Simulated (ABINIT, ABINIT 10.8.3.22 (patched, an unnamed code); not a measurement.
**BeS (F-43m): G0W0 with ABINIT, start to end**

Aim: the G0W0 gap of BeS (F-43m) on PBE, step by step.

Method: PBE and many-body steps on it, plane waves, in ABINIT 10.8.3.22 (patched build).

The database entry behind the starting cell differs from later determinations by our own check (0.1 to 0.3 % short, probably kX units), so it need not match the best structure at ambient conditions.

**1. The starting structure**

Symmetry: F-43m, No. 216, cubic system. Conventional cell: a = 4.850 Å, b = 4.850 Å, c = 4.850 Å, α = 90.00°, β = 90.00°, γ = 90.00°. Nearest to Be lie 4 S at 2.10 Å. Nearest to S lie 4 Be at 2.10 Å. Farther neighbours and most contacts between anions are not listed.

The cell and positions come from the Crystallography Open Database and are kept as given unless a step says otherwise.

**2. Ground state**

This step: ABINIT 10.8.3.22 (patched build); DFT, PBE, plane waves, norm-conserving pseudopotentials.

The ground-state density comes first.

The input, run.abi:

```
acell 3*1.0 Angstrom
rprim 
  0.000000000000 2.425000000000 2.425000000000
  2.425000000000 -0.000000000000 2.425000000000
  2.425000000000 2.425000000000 -0.000000000000
ntypat 2
znucl 4 16
natom 2
typat 1 2
xred 
  0.000000000000 0.000000000000 0.000000000000
  0.250000000000 0.250000000000 0.250000000000
pp_dirpath "pseudos"
pseudos "Be.upf, S.upf"
ecut 38
ngkpt 8 8 8
nshiftk 1
shiftk 0 0 0
kptopt 1
chksymbreak 0
nband 10
occopt 1
tolvrs 1e-10
nstep 60
prtwf 0
optforces 0
optstress 0
indata_prefix "in"
outdata_prefix "out"
tmpdata_prefix "tmp"
```

On the command line:

```
> abinit run.abi > log
```

Numbers of over 12 decimals in the logs are rounded to 6 here.

The log of the run:

```text
.Version 10.8.3.22 of ABINIT. v10.8.2 released Aug 2026.

 Symmetries : space group F-4 3 m (#216); Bravais cF (face-center cubic)
================================================================================
 Values of the parameters that define the memory need of the present run
     intxc =       0    ionmov =       0      iscf =       7    lmnmax =       6
     lnmax =       6     mgfft =      36  mpssoang =       3    mqgrid =    3001
     natom =       2  nloc_mem =       1    nspden =       1   nspinor =       1
    nsppol =       1      nsym =      24    n1xccc =    2501    ntypat =       2
    occopt =       1   xclevel =       2
-    mband =          10        mffmem =           1         mkmem =          29
       mpw =        2180          nfft =       46656          nkpt =          29
================================================================================
  Rough estimation (10% accuracy) of disk space for files :
================================================================================

--------------------------------------------------------------------------------
------------- Echo of variables that govern the present computation ------------
--------------------------------------------------------------------------------
 -outvars: echo values of preprocessed input variables --------
            acell      1.8897261259E+00  1.8897261259E+00  1.8897261259E+00 Bohr

      chksymbreak           0
             ecut      3.80000000E+01 Hartree
-          fftalg         112

              ixc     -101130
              kpt      0.00000000E+00  0.00000000E+00  0.00000000E+00
                       1.25000000E-01  0.00000000E+00  0.00000000E+00
                       2.50000000E-01  0.00000000E+00  0.00000000E+00
                       3.75000000E-01  0.00000000E+00  0.00000000E+00
                       5.00000000E-01  0.00000000E+00  0.00000000E+00
                       1.25000000E-01  1.25000000E-01  0.00000000E+00
                       2.50000000E-01  1.25000000E-01  0.00000000E+00
                       3.75000000E-01  1.25000000E-01  0.00000000E+00
                       5.00000000E-01  1.25000000E-01  0.00000000E+00
   [... 18 further rows ...]
                      -3.75000000E-01  5.00000000E-01  1.25000000E-01
                      -2.50000000E-01  5.00000000E-01  2.50000000E-01
         kptrlatt        8    0    0      0    8    0      0    0    8
          kptrlen      5.18460405E+01
P           mkmem          29
            natom           2
            nband          10
            ngfft          36      36      36
             nkpt          29
            nstep          60
             nsym          24
           ntypat           2
              occ      2.000000  2.000000  2.000000  2.000000  2.000000  0.000000
                       0.000000  0.000000  0.000000  0.000000
        optforces           0
        optstress           0
            prtwf           0
            rprim      0.0000000000E+00  2.4250000000E+00  2.4250000000E+00
[...]
spgroup         216

           tolvrs      1.00000000E-10

             xred      0.0000000000E+00  0.0000000000E+00  0.0000000000E+00
[...]
znucl        4.00000   16.00000

================================================================================

 chkinp: Checking input parameters for consistency.

================================================================================
== DATASET  1 ==================================================================
-   mpi_nproc: 1, omp_nthreads: -1 (-1 if OMP is not activated)

--- !DatasetInfo
iteration_state: {dtset: 1, }
dimensions: {natom: 2, nkpt: 29, mband: 10, nsppol: 1, nspinor: 1, nspden: 1, mpw: 2180, }
cutoff_energies: {ecut:  38.0, pawecutdg:  -1.0, }
electrons: {nelect:   1.00000000E+01, charge:   0.00000000E+00, occopt:   1.00000000E+00, tsmear:   1.00000000E-02, }

 Real(R)+Recip(G) space primitive vectors, cartesian coordinates (Bohr,Bohr^-1):
 R(1)=  0.0000000  4.5825859  4.5825859  G(1)= -0.1091087  0.1091087  0.1091087
 R(2)=  4.5825859  0.0000000  4.5825859  G(2)=  0.1091087 -0.1091087  0.1091087
 R(3)=  4.5825859  4.5825859  0.0000000  G(3)=  0.1091087  0.1091087 -0.1091087
 Unit cell volume ucvol=  1.9246946E+02 bohr^3
 Angles (23,13,12)=  6.00000000E+01  6.00000000E+01  6.00000000E+01 degrees

 getcut: wavevector=  0.0000  0.0000  0.0000  ngfft=  36  36  36
         ecut(hartree)=     38.000   => boxcut(ratio)=   2.00180

--- Pseudopotential description ------------------------------------------------
- Be Generated using ONCVPSP code by D. R. Hamann
-  4.00000   4.00000  171031                  znucl, zion, pspdat
12 -101130 1 -1 1358                          pspcod,pspxc,lmax,lloc,mmax
     nproj     2     2     0
  pspatm : epsatm=    3.09777737
         --- l  ekb(1:nproj) -->
[...]
pspatm: atomic psp has been read  and splines computed

- S Generated using ONCVPSP code by D. R. Hamann
- 16.00000   6.00000  171031                  znucl, zion, pspdat
12 -101130 2 -1 1146                          pspcod,pspxc,lmax,lloc,mmax
     nproj     2     2     2
  pspatm : epsatm=    9.01821529
         --- l  ekb(1:nproj) -->
[...]
2   -3.547662   -0.986524
 pspatm: atomic psp has been read  and splines computed

   1.21159927E+02                                ecore*ucvol(ha*bohr**3)
--------------------------------------------------------------------------------

_setup2: Arith. and geom. avg. npw (full set) are    2154.486    2154.466

================================================================================

--- !BeginCycle
iteration_state: {dtset: 1, }
solver: {iscf: 7, nstep: 60, nline: 4, wfoptalg: 0, }
tolerances: {tolvrs: 1.00E-10, }

     iter   Etot(hartree)      deltaE(h)  residm     vres2
 ETOT  1  -25.055133766644    -2.506E+01 4.948E-02 1.829E+01
 ETOT  2  -25.069651560388    -1.452E-02 2.589E-03 1.810E+00
 ETOT  3  -25.069909014586    -2.575E-04 5.272E-04 7.820E-02
 ETOT  4  -25.069917782219    -8.768E-06 2.410E-04 1.248E-03
 ETOT  5  -25.069917860778    -7.856E-08 1.100E-04 4.469E-05
 ETOT  6  -25.069917862703    -1.925E-09 7.436E-05 8.136E-07
 ETOT  7  -25.069917862734    -3.036E-11 9.569E-05 5.788E-09
 ETOT  8  -25.069917862733     4.334E-13 6.185E-05 1.885E-10
 ETOT  9  -25.069917862735    -1.538E-12 7.665E-05 7.981E-12

 At SCF step    9       vres2   =  7.98E-12 < tolvrs=  1.00E-10 =>converged.

--- !ResultsGS
iteration_state: {dtset: 1, }
comment   : Summary of ground state results
lattice_vectors:
- [  0.0000000,   4.5825859,   4.5825859, ]
- [  4.5825859,  -0.0000000,   4.5825859, ]
- [  4.5825859,   4.5825859,  -0.0000000, ]
lattice_lengths: [   6.48076,    6.48076,    6.48076, ]
lattice_angles: [ 60.000,  60.000,  60.000, ] # degrees, (23, 13, 12)
lattice_volume:   1.9246946E+02
convergence: {deltae: -1.538E-12, res2:  7.981E-12, residm:  7.665E-05, diffor:  0.000E+00, }
etotal    :  -2.50699179E+01
entropy   :   0.00000000E+00
fermie    :   1.40452550E-01
cartesian_stress_tensor: null
pressure_GPa: null
xred      :
- [  0.0000E+00,   0.0000E+00,   0.0000E+00, Be]
- [  2.5000E-01,   2.5000E-01,   2.5000E-01,  S]
cartesian_forces: null
force_length_stats: {min: null, max: null, mean: null, }

 Integrated electronic density in atomic spheres:
 ------------------------------------------------
 Atom  Sphere_radius  Integrated_density
    1        2.00000          3.18984406
    2        2.00000          4.04088644
================================================================================

 ----iterations are completed or convergence reached----

 Mean square residual over all n,k,spin=   36.626E-08; max=  76.654E-06
 reduced coordinates (array xred) for    2 atoms
       0.000000000000      0.000000000000      0.000000000000
       0.250000000000      0.250000000000      0.250000000000
 rms dE/dt=  0.0000E+00; max dE/dt=  0.0000E+00; dE/dt below (all hartree)
    1       0.000000000000      0.000000000000      0.000000000000
    2       0.000000000000      0.000000000000      0.000000000000

 cartesian coordinates (angstrom) at end:
    1      0.000000     0.000000     0.000000
    2      1.212500     1.212500     1.212500
 length scales=  1.889726125908  1.889726125908  1.889726125908 bohr
              =  1.000000000000  1.000000000000  1.000000000000 angstroms
 prteigrs : about to open file out_EIG
 Fermi (or HOMO) energy (hartree) =   0.14045   Average Vxc (hartree)=  -0.36590
 Eigenvalues (hartree) for nkpt=  29  k points:
 kpt#   1, nband= 10, wtk=  0.00195, kpt=  0.0000  0.0000  0.0000 (reduced coord)
  -3.49631   -0.36259    0.14045    0.14045    0.14045    0.34860    0.34860    0.34860
   0.35691    0.60540
 prteigrs : prtvol=0 or 1, do not print more k-points.

--- !EnergyTerms
iteration_state     : {dtset: 1, }
comment             : Components of total free energy in Hartree
kinetic             :  1.25773700079126E+01
hartree             :  3.78764935373910E+00
xc                  : -5.64138539611635E+00
Ewald energy        : -1.51064138871186E+01
psp_core            :  6.29502088146515E-01
local_psp           : -1.39704399532398E+01
non_local_psp       : -7.34620007605828E+00
total_energy        : -2.50699178627349E+01
total_energy_eV     : -6.82187218117899E+02
band_energy         : -7.38339146156938E+00

== END DATASET(S) ==============================================================
================================================================================

 -outvars: echo values of variables after computation  --------
           etotal     -2.5069917863E+01
            nband          10
             nkpt          29
          spgroup         216
 [... the other variables as echoed above ...]

 Calculation completed.
```

The job ended after 16 s (1 MPI rank of Arm Neoverse V1, shared host; peak memory 0.07 GiB).

Numbers from this step:

```yaml
total_energy: -682.1872 eV
gap: 3.114 eV
k_of_the_valence_top: 0, 0, 0
k_of_the_conduction_bottom: 0.5, 0.5, 0
least_direct_gap: 5.664 eV
```

The gap is indirect, with the least direct gap 2.55 eV higher.

[end of part 1 of 3]

[Paths, hosts, dates, memory and timing lines, banners, echoed tables and standing remarks are left out of the program output.]

[Logs are printed without paths, hosts, clocks, repeated set-up lines and the standing remarks that a program may print on its own settings, such as how far it seeks lower states.]

[Runs of the session that timed out or met a known fault of the program may be left out.]

[Hosts, paths, dates, database ids (printed as entryN), source tags and the programs' standing remarks are cut or masked in the printed files.]

[G0W0 gaps are taken among the corrected bands and points alone; a level outside them can change the order at an edge.]

[Where the unnamed code stands beside ABINIT at settings called matched, ABINIT's density can come from a denser mesh and the files from another edition; pairs whose starting gaps differed by over 0.03 eV were left out, so agreement reads better than it is.]
